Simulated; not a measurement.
Entries from a set of simulations; values are calculated unless marked as measured.

```
! title: Mg2Ge (Fm-3m): from the cell to its phonons
! method: DFT PBEsol, scalar-relativistic, plane waves, PAW
! program: unnamed code
! settings of one run: cutoff 420 eV, 10×10×10 k-mesh, Gaussian occupations, smearing width 0.01 eV
! cost: 3 runs, 16 s in all on 4 threads of Arm Neoverse V1, shared host (the runs of this entry)
! notes: The database entry behind the starting cell differs from later determinations by our own check (0.1 to 0.3 % short, probably kX units). These are harmonic frequencies at zero temperature: anharmonic shifts, linewidths and thermal expansion are left out.
! space group after relaxation (within 0.01 Å): Fm-3m
! volume per atom: 21.5 Å³
! gap on the k-mesh: 0.0820 eV
! highest optical mode at the zone centre (no LO-TO term): 255 cm⁻¹
! lowest optical zone-centre mode: 216 cm⁻¹
! imaginary modes at Γ (the only wavevector solved): none
CELL_PARAMETERS angstrom
0.00000 3.18218 3.18218
3.18218 0.00000 3.18218
3.18218 3.18218 0.00000
ATOMIC_POSITIONS crystal
Mg 0.25000 0.25000 0.25000
Mg 0.75000 0.75000 0.75000
Ge 0.00000 0.00000 0.00000
```

[Logs are printed without paths, hosts, clocks, repeated set-up lines and the standing remarks that a program may print on its own settings, such as how far it seeks lower states.]

[Hosts, paths, dates, database ids (printed as entryN), source tags and the programs' standing remarks are cut or masked in the printed files.]
